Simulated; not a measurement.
# The complex V_F-H in LiTaF6 (R-3) at charge +1, part 2 of 2

Aim: the structure, spin and electronic states of V_F-H in LiTaF6 (R-3) with charge +1. The model is a cell of 64 host atoms with 1 F taken out and 1 H put in.

Plane-wave PAW DFT, PBEsol; relaxation and single points of a defect supercell at fixed charge in a uniform background.

So far: The structure; Geometry, PBEsol.

## 2. Geometry, PBEsol (continued)

Level of this step: plane-wave PAW DFT, PBEsol; relaxation of all atoms of a defect supercell at fixed charge in a uniform background.

Relaxation path (22 of 30):

| step | energy less that of the first step (eV) | largest force component (eV/Å) |
| --- | --- | --- |
| 1 | 0.0000 | 4.5055 |
| 2 | -1.8661 | 2.8493 |
| 4 | -2.6618 | 0.4918 |
| 5 | -2.6973 | 0.1280 |
| 7 | -2.7220 | 0.1933 |
| 8 | -2.7308 | 0.2142 |
| 9 | -2.7381 | 0.1683 |
| 11 | -2.7538 | 0.0558 |
| 12 | -2.7596 | 0.0586 |
| 13 | -2.7653 | 0.0493 |
| 15 | -2.7687 | 0.0246 |
| 16 | -2.7704 | 0.0509 |
| 18 | -2.7730 | 0.0539 |
| 19 | -2.7752 | 0.0873 |
| 20 | -2.7757 | 0.2351 |
| 22 | -2.7809 | 0.0416 |
| 23 | -2.7844 | 0.0765 |
| 24 | -2.7847 | 0.0961 |
| 26 | -2.7864 | 0.0189 |
| 27 | -2.7864 | 0.0188 |
| 29 | -2.7871 | 0.0221 |
| 30 | -2.7872 | 0.0082 |

Relaxation step 17 was tried and not accepted.

The atoms that moved most (Å, from the sites as typed, ahead of the random displacement, the mean shift of all atoms taken out):

| atom | dx | dy | dz | length |
| --- | --- | --- | --- | --- |
| F19 | -0.234 | -0.722 | 0.916 | 1.190 |
| H64 | 0.474 | -0.149 | 0.729 | 0.883 |
| F35 | -0.395 | 0.284 | -0.285 | 0.564 |
| F45 | 0.303 | 0.110 | -0.131 | 0.348 |
| F28 | -0.261 | 0.186 | -0.078 | 0.330 |
| F43 | -0.141 | 0.132 | -0.238 | 0.307 |
| F34 | -0.244 | -0.085 | 0.153 | 0.300 |
| F42 | -0.238 | -0.121 | 0.129 | 0.297 |

The largest force component ends at 0.0082 eV/Å, within the tolerance of 0.02 eV/Å. The energy fell by 2.79 eV, counted from the randomly displaced start.

Neighbours of the ideal centre at the end:

| atom | distance (Å) |
| --- | --- |
| H64 | 0.850 |
| F19 | 1.922 |
| Ta57 | 2.202 |
| Li25 | 2.358 |
| F27 | 2.514 |
| F13 | 2.516 |
| F31 | 2.637 |
| F45 | 2.824 |

Neighbours of the added atoms: H64: F27 2.18, Ta57 2.32, F45 2.36 Å.

## 3. Levels and charges at this geometry

Defect states can disperse in a cell of this size, so the energy is taken again at a 2×2×2 shifted mesh, on the relaxed structure. This run also reports how far each state near the gap is spread, and the spin density at the nuclei.

The sampling is now a 2×2×2 shifted mesh.

File qp1_M1.point/input.yaml:

```yaml
crystal:
  checkpoint: "../qp1_M1.relax_smeared.run"
  host: checkpoint
total_charge: 1
basis:
  ecutwfc: 420
  xc_grid: 2
hamiltonian:
  xc: pbesol
kpoints:
  mp_grid: { grid: [2, 2, 2], shift: [0.5, 0.5, 0.5] }
magnetization:
  spin_polarized: true
  initial_magnetization: 1
  spin_locking: { lock_magnetization: hard }
scf:
  occupations: { method: fermi_dirac, width: 0.01 }
  max_iter: 80
output:
  forces: true
  eigenvalues: true
  charged_corrections:
    epsilon: 2.05
    static_epsilon: 6.02
    defect_position: [0.377305, 0.569513, 0.675165]
  eigenstates: { localisation: true }
  populations: true
  efg: {}
checkpoint:
  read: "../qp1_M1.relax_smeared.run"
  write: "../qp1_M1.point.run"
  compress: false
  write_wavefunctions: false
  write_every: 100000
```

Run with:

```
dft run input.yaml --threads 4 --pin off --max-ram 6594MiB --backend cpu --events-out ev --progress --plain --runs-dir out
```

Numbers of over 12 decimals in the logs are rounded to 6 here.

Log:

```text
[...]
crystal.checkpoint: the structure is that of <dir>, a `relax` run, at its step 30: its result, under pbesol at a charge of 1 e; 64 atoms read, 0 with a starting moment; crystal.structure_sha256 for this input is
Ta: output.efg is read without spin–orbit coupling, which moves field gradients at and beside such atoms by some per cent and up to a factor of two; PAW files take it under magnetization.noncollinear and magnetization.spin_orbit
[...]
Crystal: 64 atoms, lattice volume = 974.976 Å³
Basis set: ecut = 420 eV, 19063 PW (Γ), exchange–correlation on 150×150×150 points (8 copies of the dense FFT grid, shifted against one another)
Bands: 293, of which v1, the nominal top of the filled ones, is band 229 counted from 1 (228 counted from 0)
Symmetry: 1 space group operations
[...]
k-points: 4 of 8 (time reversal used)
[...]
Stability of the state it starts from, as read at its close in the collinear treatment: not read negative (Ritz values of 1 − χ₀K, real part plus size of imaginary part, from 1.0 to 1.3, by its mixing steps under no symmetry); [...]
Starting moments: Σ|m| = 1 μB on 64 of 64 sites; this step starts from the density that it was given
[...]
iter 1 solved again at ethr=6.99e-8 eV; its pass at ethr=3.10e-3 eV (dr2=3.19e-4 eV) is discarded
[...]
SCF iter   6: F=-117785.461791 eV  HF=-117785.461791 eV  |F-HF|=8.29e-10  |Δ(HF+E_count)|=   3.17e-8  Δρ=6.76e-7 (↑6.72e-7 ↓6.76e-7)  dr2=1.93e-8  dr2_m=4.32e-10  M=1.000 μB ∫|m|=1.022 μB  ethr=2.19e-11  ⟨swp⟩=2.0  Hψ=7538  notcnv=0
SCF 1 converged in 6 iterations: F = -117785.461791 eV  dr2 = 1.93e-8
[...]
SCF converged after 6 iterations
[...]
Magnetization: 1.0000 μB (229.0000 up, 228.0000 down)
Absolute magnetization: 1.0232 μB (∫|ρ↑−ρ↓|, with the PAW one-centre terms)
[...]
Per-site moments (μB) at R_I (Å): [(-3.8006402638212385e-7, 0.836609), (1.0365043855249206e-6, 0.783429), (1.606257202084763e-5, 0.784636), [... 61 left out ...]
Free energy (F): -117785.461791 eV
[...]
Internal energy: -117785.461791 eV  (E = F + TS)
E sigma→0 (E₀):  -117785.461791 eV
Fermi energy:    1.336626 (↑ 2.143572, ↓ 1.033532) eV
[...]
--- Forces (eV/Å), atoms counted from 1 ---
  atom   1  Li     0.00001692     0.00053991     0.00046614
  atom   2  Ta    -0.00408731    -0.00136821     0.00474223
  [... 10 atoms left out ...]
  atom  13  F      0.00059378     0.00128831    -0.00574901
  [... 5 atoms left out ...]
  atom  19  F     -0.00280406     0.00565627    -0.00707800
  [... 5 atoms left out ...]
  atom  25  Li     0.00162007     0.00073628    -0.00258521
  [... 1 atom left out ...]
  atom  27  F     -0.00413486    -0.00185173     0.00431150
  [... 1 atom left out ...]
  atom  29  F     -0.00111181    -0.00440355    -0.00314690
  [... 1 atom left out ...]
  atom  31  F     -0.00006703     0.00657835     0.00367039
  [... 13 atoms left out ...]
  atom  45  F      0.00383689     0.00223394    -0.00358965
  [... 9 atoms left out ...]
  atom  55  F     -0.00090032     0.00704850    -0.00722357
  [... 1 atom left out ...]
  atom  57  Ta    -0.00430028    -0.01651834     0.02202914
  [... 6 atoms left out ...]
  atom  64  H      0.00146565     0.00412245    -0.00620814
  max |Σ_I F_I| component: 1.68e-5 eV/Å
--- PAW observables at the nuclei: V_zz in 10²¹ V/m², potentials from the cell's mean, atoms counted from 1 ---
  [... 24 lines on atoms farther from the defect left out ...]
  atom  13  F  V_zz =    +4.491665   η = 0.6649   by run symmetry: allowed
            electrostatic potential = -732.584919 V   contact ρ = 3110.533948 e/Å³   contact ρ_s (e/Å³): all electrons +0.030617, valence +0.043374
  [... 10 lines on atoms farther from the defect left out ...]
  atom  19  F  V_zz =    +5.744382   η = 0.5459   by run symmetry: allowed
[...]
atom  25  Li V_zz =    +0.078197   η = 0.0353   by run symmetry: allowed
[...]
atom  27  F  V_zz =    +5.527127   η = 0.3936   by run symmetry: allowed
[...]
atom  29  F  V_zz =    +5.627089   η = 0.1202   by run symmetry: allowed
[...]
atom  31  F  V_zz =    +5.650111   η = 0.1150   by run symmetry: allowed
[...]
atom  45  F  V_zz =    +6.925192   η = 0.4464   by run symmetry: allowed
[...]
atom  55  F  V_zz =    +4.609853   η = 0.6135   by run symmetry: allowed
[...]
atom  57  Ta V_zz =   +36.623035   η = 0.4954   by run symmetry: allowed
[...]
atom  64  H  V_zz =    +0.207863   η = 0.0309   by run symmetry: allowed
[...]
--- Charged-cell corrections in eV (Makov–Payne, q = +1.000 e, ε = 2.050 of the electrons, 6.020 with the ions) ---
[...]
E_corr1          = +1.023001  (monopole, q²α_M/2εL)
  F Makov-Payne    = n/a  (the rows are of the electrons' constant alone; dft place-levels tells what screens the charge)
[...]
--- Band table (eV; the first three rows and the last of 8) ---
[...]
[... further k-points left out ...]
--- Löwdin populations: 64 sites ---
  site symbol       q [e]    m [muB]
     0     Li      2.2395     0.0000
     1     Ta     10.9029    -0.0000
  [... 10 atoms left out ...]
    12      F      7.3875     0.0045
  [... 5 atoms left out ...]
    18      F      7.3427     0.0194
  [... 5 atoms left out ...]
    24     Li      2.2263     0.0044
  [... 1 atom left out ...]
    26      F      7.4505     0.0211
  [... 1 atom left out ...]
    28      F      7.4485     0.0016
  [... 1 atom left out ...]
    30      F      7.4483     0.0014
  [... 13 atoms left out ...]
    44      F      7.3756     0.0297
  [... 9 atoms left out ...]
    54      F      7.3878     0.0054
  [... 1 atom left out ...]
    56     Ta     10.9459     0.0869
  [... 6 atoms left out ...]
    63      H      0.9060     0.7732
  spilling = 0.003840 (of n_electrons = 457.000000)
```

It took 2.4 min on 4 threads of Arm Neoverse V2, shared host; peak memory 5.4 GiB.

The column dr2 measures how far the density is from self-consistency, as an energy; F and HF (Harris–Foulkes) agree once it is small.

Under PBEsol at a 2×2×2 shifted mesh the largest force component on this structure is 0.02 eV/Å.

States next to the filling edge at the first k-point, on the run's own zero (eigenstates.tsv). The participation number counts the atoms that a state is spread over, of 64; bands count from 0.

| spin | band | energy (eV) | occupation | participation | largest share on | share |
| --- | --- | --- | --- | --- | --- | --- |
| down | 222 | -1.045 | 1.00 | 12.7 | F14 | 0.12 |
| down | 223 | -1.041 | 1.00 | 17.2 | F44 | 0.10 |
| down | 224 | -1.011 | 1.00 | 19.0 | F7 | 0.07 |
| down | 225 | -0.908 | 1.00 | 16.1 | F31 | 0.07 |
| down | 226 | -0.885 | 1.00 | 16.0 | F47 | 0.07 |
| down | 227 | -0.835 | 1.00 | 16.2 | F4 | 0.07 |
| down | 228 | 2.905 | 0.00 | 2.4 | H64 | 0.63 |
| down | 229 | 4.579 | 0.00 | 2.5 | Ta57 | 0.61 |
| down | 230 | 4.756 | 0.00 | 2.5 | Ta57 | 0.61 |
| down | 231 | 5.167 | 0.00 | 2.6 | Ta57 | 0.59 |
| down | 232 | 5.315 | 0.00 | 3.2 | Ta2 | 0.53 |
| up | 223 | -1.042 | 1.00 | 17.0 | F44 | 0.10 |
| up | 224 | -1.011 | 1.00 | 18.9 | F7 | 0.07 |
| up | 225 | -0.909 | 1.00 | 16.0 | F31 | 0.07 |
| up | 226 | -0.885 | 1.00 | 16.0 | F47 | 0.07 |
| up | 227 | -0.836 | 1.00 | 16.2 | F4 | 0.07 |
| up | 228 | -0.240 | 1.00 | 2.6 | H64 | 0.61 |
| up | 229 | 4.523 | 0.00 | 2.5 | Ta57 | 0.60 |
| up | 230 | 4.748 | 0.00 | 2.5 | Ta57 | 0.61 |
| up | 231 | 5.132 | 0.00 | 2.6 | Ta57 | 0.59 |
| up | 232 | 5.313 | 0.00 | 3.4 | Ta2 | 0.52 |
| up | 233 | 5.358 | 0.00 | 3.1 | Ta2 | 0.55 |

Under PBEsol at the first k-point of a 2×2×2 shifted mesh, the highest filled state is spin up, spread over 3 of 64 atoms, and the lowest empty one, 3.15 eV above it, is spin down, spread over 2 of 64 atoms.

Valence electrons by atom (Löwdin), nearest atoms first, with the excess over far atoms of the same element, which can also hold differences between inequivalent host sites (the log counts sites from 0):

| atom | distance from the centre (Å) | electrons | excess |
| --- | --- | --- | --- |
| H64 | 0.85 | 0.906 | - |
| F19 | 1.92 | 7.343 | -0.093 |
| Ta57 | 2.20 | 10.946 | 0.039 |
| Li25 | 2.36 | 2.226 | -0.008 |
| F27 | 2.51 | 7.451 | 0.015 |
| F13 | 2.52 | 7.388 | -0.048 |
| F31 | 2.64 | 7.448 | 0.012 |
| F45 | 2.82 | 7.376 | -0.060 |

The largest moments in the atoms' spheres: H64 0.64, F45 0.03, F27 0.02, F19 0.02, F35 0.02, Ta57 0.01 μB.

Contact couplings A = (2/3) μ0 ge μB gN μN ρs / (2S h), for each element's most abundant magnetic isotope:

| atom | isotope | distance from the centre (Å) | contact spin density (e/Å³) | A (MHz) |
| --- | --- | --- | --- | --- |
| H64 | 1H | 0.85 | 1.93 | 1278.3 |
| Ta57 | 181Ta | 2.20 | 2.04 | 163.6 |
| F27 | 19F | 2.51 | 0.248 | 154.5 |
| F45 | 19F | 2.82 | 0.146 | 91.1 |
| F19 | 19F | 1.92 | 0.0980 | 61.1 |
| F35 | 19F | 4.00 | 0.0749 | 46.7 |
| F43 | 19F | 3.24 | 0.0663 | 41.3 |
| F55 | 19F | 2.93 | 0.0352 | 21.9 |
| F13 | 19F | 2.52 | 0.0306 | 19.1 |
| F29 | 19F | 3.08 | 0.0160 | 10.0 |

## 4. One more run at this charge

The same structure is run with another model, to see what that does to the forces and levels; the change is named below.

File qp1_M1.try0/input.yaml:

```yaml
crystal:
  lattice:
    - [5.56337613, 3.21201674, 9.09339906]
    - [-5.56337613, 3.21201674, 9.09339906]
    - [0.0, -6.42403338, 9.0933991]
  atoms:
    - { symbol: Li, position: [0.24916803, 0.24869694, 0.24846246] }
    - { symbol: Ta, position: [-0.00708751, 0.00637931, -0.00150724] }
[... 10 atom lines left out ...]
    - { symbol: F, position: [0.40558338, 0.35623992, 0.62854551] }
[... 5 atom lines left out ...]
    - { symbol: F, position: [0.35119479, 0.637479, 0.49072147] }
[... 5 atom lines left out ...]
    - { symbol: Li, position: [0.22514715, 0.77581438, 0.75439903] }
[... 1 atom line left out ...]
    - { symbol: F, position: [0.37173523, 0.62568738, 0.8706211] }
[... 1 atom line left out ...]
    - { symbol: F, position: [0.38475345, 0.86930875, 0.61159334] }
    - { symbol: F, position: [0.12895099, 0.87008085, 0.60554641] }
    - { symbol: F, position: [0.11661859, 0.62739131, 0.87764228] }
[... 11 atom lines left out ...]
    - { symbol: F, position: [0.60683797, 0.3920607, 0.853548] }
[... 1 atom line left out ...]
    - { symbol: F, position: [0.6526397, 0.35172868, 0.6020361] }
[... 9 atom lines left out ...]
    - { symbol: F, position: [0.62606623, 0.6097186, 0.40102176] }
[... 1 atom line left out ...]
    - { symbol: Ta, position: [0.52275267, 0.47728139, 0.4948722] }
[... 6 atom lines left out ...]
    - { symbol: H, position: [0.45285909, 0.5373913, 0.6981014] }
  host:
    repeats: [2, 2, 2]
    atoms:
      - { symbol: Li, position: [0.5, 0.5, 0.5] }
      - { symbol: Ta, position: [0.0, 0.0, 0.0] }
      # ... 6 more atoms of the perfect host
  symmetry: { detect: false }
total_charge: 1
basis:
  ecutwfc: 420
  xc_grid: 2
hamiltonian:
  xc: pbesol
  hubbard: { sites: [{ species: Ta, l: d, u_eff: 3.0 }], double_counting: amf }
kpoints:
  mp_grid: { grid: [1, 1, 1] }
magnetization:
  spin_polarized: true
  initial_magnetization: 1
  spin_locking: { lock_magnetization: hard }
scf:
  occupations: { method: tetrahedron_uncorrected }
  max_iter: 80
output:
  forces: true
  eigenvalues: true
  charged_corrections:
    epsilon: 2.05
    static_epsilon: 6.02
    defect_position: [0.377305, 0.569513, 0.675165]
```

Log:

```text
[...]
Warning: scf.occupations.method: one k-point leaves the tetrahedra no width, so the bands are filled by fermi_dirac at 0.0002 eV. [...]
Li: projections on atomic orbitals take those of the free atom 1s2 2s1, of charge +0.00 (hamiltonian.pseudopotentials.projection_atoms); the dataset's partial waves leave at most 8.9e-11 of an orbital's norm unspanned inside its sphere
Ta: projections on atomic orbitals take those of the free atom [Kr 4d10 4f14] 5s2 5p6 5d3 6s2, of charge +0.00 (hamiltonian.pseudopotentials.projection_atoms); the dataset's partial waves leave at most 6.0e-5 of an orbital's norm unspanned inside its sphere
F: projections on atomic orbitals take those of the free atom [He] 2s2 2p5, of charge +0.00 (hamiltonian.pseudopotentials.projection_atoms); the dataset's partial waves leave at most 1.6e-8 of an orbital's norm unspanned inside its sphere
H: projections on atomic orbitals take those of the free atom 1s1, of charge +0.00 (hamiltonian.pseudopotentials.projection_atoms); the dataset's partial waves leave at most 1.2e-11 of an orbital's norm unspanned inside its sphere
[...]
Crystal: 64 atoms, lattice volume = 974.976 Å³
Basis set: ecut = 420 eV, 19063 PW (Γ), exchange–correlation on 150×150×150 points (8 copies of the dense FFT grid, shifted against one another)
Bands: 293, of which v1, the nominal top of the filled ones, is band 229 counted from 1 (228 counted from 0)
Symmetry: 1 space group operations
k-points: 1
[...]
Starting moments: Σ|m| = 1 μB on 64 of 64 sites
[...]
SCF iter   1: F=—  HF=-117800.631451 eV  |F-HF|=—  |Δ(HF+E_count)|=         —  Δρ=3.51e-2 (↑3.47e-2 ↓3.51e-2)  dr2=6.67e1  dr2_m=3.04e-1  M=1.000 μB ∫|m|=1.086 μB  β_m=0.30  ethr=3.10e-3  ⟨swp⟩=6.0  Hψ=1994  notcnv=0  defer=84
[...]
SCF iter  13: F=-117785.448889 eV  HF=-117785.448889 eV  |F-HF|=9.58e-9  |Δ(HF+E_count)|=   4.76e-8  Δρ=1.11e-6 (↑1.07e-6 ↓1.11e-6)  dr2=5.56e-8  dr2_m=5.48e-11  M=1.000 μB ∫|m|=1.024 μB  ethr=2.19e-11  ⟨swp⟩=10.5  Hψ=2627  notcnv=0
SCF 1 converged in 13 iterations: F = -117785.448889 eV  dr2 = 5.56e-8
[...]
SCF converged after 13 iterations
[...]
Magnetization: 1.0000 μB (229.0000 up, 228.0000 down)
Absolute magnetization: 1.0252 μB (∫|ρ↑−ρ↓|, with the PAW one-centre terms)
[...]
Per-site moments (μB) at R_I (Å): [(-3.9804197311296497e-7, 0.836609), (3.264081026353484e-6, 0.783429), (1.198559893626239e-5, 0.784636), [... 61 left out ...]
Free energy (F): -117785.448889 eV
[...]
Internal energy: -117785.448889 eV  (E = F + TS)
E sigma→0 (E₀):  -117785.448889 eV
Fermi energy:    1.302719 (↑ 2.159214, ↓ 1.041675) eV
[...]
DFT+U double counting: amf (around mean field; hamiltonian.hubbard.double_counting)
--- Forces (eV/Å), atoms counted from 1 ---
  atom   1  Li     0.00007496     0.00009564     0.00036309
  atom   2  Ta    -0.00322195    -0.00144594     0.00487037
  [... 10 atoms left out ...]
  atom  13  F      0.00155496    -0.00577221    -0.00263720
  [... 5 atoms left out ...]
  atom  19  F     -0.00536211     0.00395948    -0.00508556
  [... 5 atoms left out ...]
  atom  25  Li    -0.00338768     0.00035189    -0.00149282
  [... 1 atom left out ...]
  atom  27  F     -0.00012492     0.00519732    -0.00676585
  [... 1 atom left out ...]
  atom  29  F      0.00183334    -0.00586969    -0.00485526
  [... 1 atom left out ...]
  atom  31  F      0.00167174     0.00755244     0.00421585
  [... 13 atoms left out ...]
  atom  45  F      0.00403864    -0.00054037     0.00044360
  [... 9 atoms left out ...]
  atom  55  F     -0.00102637     0.00552078     0.00093426
  [... 1 atom left out ...]
  atom  57  Ta    -0.00677611    -0.01452167     0.02053307
  [... 6 atoms left out ...]
  atom  64  H      0.00379013     0.00533328    -0.00695021
  max |Σ_I F_I| component: 1.24e-5 eV/Å
[...]
E_corr1          = +1.023001  (monopole, q²α_M/2εL)
[...]
--- Band table (eV) ---
[...]
Occupation matrices written to <dir>
```

Run time: 23 s. Hardware: 4 threads; peak memory 1.9 GiB.

The change under test: hamiltonian.hubbard, scf.occupations.width = null (was 0.01), scf.occupations.method = "tetrahedron_uncorrected" (was "fermi_dirac") and crystal.symmetry = {"detect": false}. Keys that steer the run, such as step limits, occupations and the start, can differ too, as the input shows.

With another functional, other potentials or another cell content the total energies don't compare. The largest force component is 0.021 eV/Å.

## 5. Results

| Property | Result |
| --- | --- |
| charge | +1 |
| total moment | 1.00 μB, locked in the input |
| energy gained in the first finished relaxation of this state as set up | 2.79 eV, from the start as set up |
| largest displacement from the places given at the start | 1.19 Å |
| atoms nearest to the centre | H 0.85, F 1.92, Ta 2.20, Li 2.36, F 2.51, F 2.52 Å |
| highest filled state at the first k-point | spin up, spread over 3 of 64 atoms |
| lowest empty state at the first k-point | 3.15 eV above it, spin down, spread over 2 of 64 atoms |
| largest moment in an atom's sphere | 0.64 μB on H64 |
| largest contact hyperfine coupling | 1278 MHz (1H, H64) |

What this shows: At charge +1 the cell relaxes by 2.79 eV from its start (a figure that depends in part on that start) in its first finished relaxation; after the last one (PBEsol) atoms stand up to 1.19 Å from the places given at the start; at the first k-point the highest filled state is spread over 3 of 64 atoms and the lowest empty one lies 3.15 eV above it. The energy fell by 2.787 eV from the randomly displaced start; against the sites as typed, F19 ends farthest off, by 1.19 Å, once the mean shift is taken out. Atoms in the farther half of the cell moved by 0.10 Å (median): the host may distort by itself, the coarse k-points may move its atoms, or the cell is too small for the defect's strain, so these moves and energies may not be those of an isolated defect. Fixed occupations did not converge here, and a width of 0.01 eV did. Keep in mind: PBEsol makes the gap too small and tends to spread out bound carriers; spin–orbit coupling, which can matter with heavy atoms, is left out.

[Logs are printed without paths, hosts, clocks, repeated set-up lines and the standing remarks that a program may print on its own settings, such as how far it seeks lower states.]

[Hosts, paths, dates, database ids (printed as entryN), source tags and the programs' standing remarks are cut or masked in the printed files.]

[A defect's name tells the site on which it was built; relaxed atoms can leave that site.]

[For some hosts the program warned that the k-mesh of the response run may be too coarse for force constants and the static dielectric constant; such warnings are not shown here.]
